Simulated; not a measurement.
# Direct or indirect: Be2C (Fm-3m)

```
C Be
1.0
     0.00000    2.16500    2.16500
     2.16500    0.00000    2.16500
     2.16500    2.16500    0.00000
C Be
1 2
Cartesian
  0.0000 0.0000 0.0000
  3.2475 3.2475 3.2475
  1.0825 1.0825 1.0825
```

Method: PBE, independent particles, without spin-orbit coupling, line width 0.1 eV (Gaussian). The band structure gives a fundamental gap of 1.17 eV. The spectrum of vertical transitions near the edge:

```tsv
E (eV)	Im ε, E ∥ xyz
0.72	0.00
0.90	0.00
1.08	0.00
1.26	0.00
1.44	0.00
1.62	0.00
1.80	0.00
1.98	0.00
2.16	0.00
2.34	0.00
2.52	0.00
2.70	0.00
2.88	0.00
3.06	0.00
3.24	0.00
3.42	0.00
3.60	0.00
3.78	0.00
3.96	0.00
4.14	0.43
4.32	1.48
4.50	2.02
4.68	2.38
4.86	2.66
5.04	2.90
5.22	3.13
5.40	3.37
```

Problem. Is the gap direct or indirect, and about where do vertical transitions set in?

Solution. Indirect, by the band path, whose least direct gap is 4.14 eV. The curves fit this: they stay near zero above 1.17 eV and rise only from about 4.1 eV, though a forbidden direct transition would look alike. Lines are broadened by 0.1 eV, which spreads the edge, and phonons, which would give weak absorption from the fundamental gap up, are left out.

What the underlying runs cost (PBE, Be2C, 3 atoms, k-mesh 9×9×9, cutoff 420 eV), all on 2 threads of Arm Neoverse V1, shared host:

| run | dense mesh | wall time |
| --- | --- | --- |
| SCF and bands | – | 0.82 s |
| SCF and optical response | 12×12×12 | 6.7 s |

[Logs are printed without paths, hosts, clocks, repeated set-up lines and the standing remarks that a program may print on its own settings, such as how far it seeks lower states.]
